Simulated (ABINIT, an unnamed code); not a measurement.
LiBr (Fm-3m), treated twice.

```xyz
2
Lattice="0.0000 2.7507 2.7506 2.7506 0.0000 2.7506 2.7506 2.7507 0.0000" Properties=species:S:1:pos:R:3 pbc="T T T"
Li    0.0000    0.0000    0.0000
Br    2.7506    2.7507    2.7506
```

The cell and positions come from the Crystallography Open Database and are kept as given unless a step says otherwise.

The first (ABINIT, G0W0 on PBE, norm-conserving files, 6×6×6 mesh, 313 bands, screening to 283 eV, Godby-Needs plasmon pole) moved the gap on the mesh from 4.94 eV to 7.15 eV.

Question: What gap does the second give (unnamed code, G0W0 on PBE, norm-conserving files, 6×6×6 mesh, 313 bands, screening to 283 eV, Godby-Needs plasmon pole)?

7.15 eV, that is −0.01 eV from the first. The unnamed code solves the quasiparticle equation, where the first program linearises it; linearised, the unnamed code gives 7.167 eV. The starting gaps are 4.938 eV and 4.938 eV, so the corrections differ by −0.007 eV. No run here separates the causes.

In the G0W0 run levels were corrected at 1 k point alone, so a gap called «on the mesh» is the least over those, and an edge elsewhere would be missed.

The many-body steps are scalar-relativistic: spin-orbit coupling is not in them.

Measured cost of this study's runs, whether or not they are used above (PBE, LiBr, 2 atoms, k-mesh 6×6×6), on shared hosts:

| program | run | cutoff | bands | empty bands | screening cutoff | frequencies | hardware | wall time |
| --- | --- | --- | --- | --- | --- | --- | --- | --- |
| unnamed code | G0W0 | 898 eV | – | 308 | 283 eV | plasmon pole | 8 threads of Arm Neoverse N1 | 67 s |

Each time is that of one step. Some steps read the files of earlier runs, which need not all be listed here.

[Paths, hosts, dates, memory and timing lines, banners, echoed tables and standing remarks are left out of the program output.]

[Logs are printed without paths, hosts, clocks, repeated set-up lines and the standing remarks that a program may print on its own settings, such as how far it seeks lower states.]

[Runs of the session that timed out or met a known fault of the program may be left out.]

[Hosts, paths, dates, database ids (printed as entryN), source tags and the programs' standing remarks are cut or masked in the printed files.]

[G0W0 gaps are taken among the corrected bands and points alone; a level outside them can change the order at an edge.]

[Where the unnamed code stands beside ABINIT at settings called matched, ABINIT's density can come from a denser mesh and the files from another edition; pairs whose starting gaps differed by over 0.03 eV were left out, so agreement reads better than it is.]
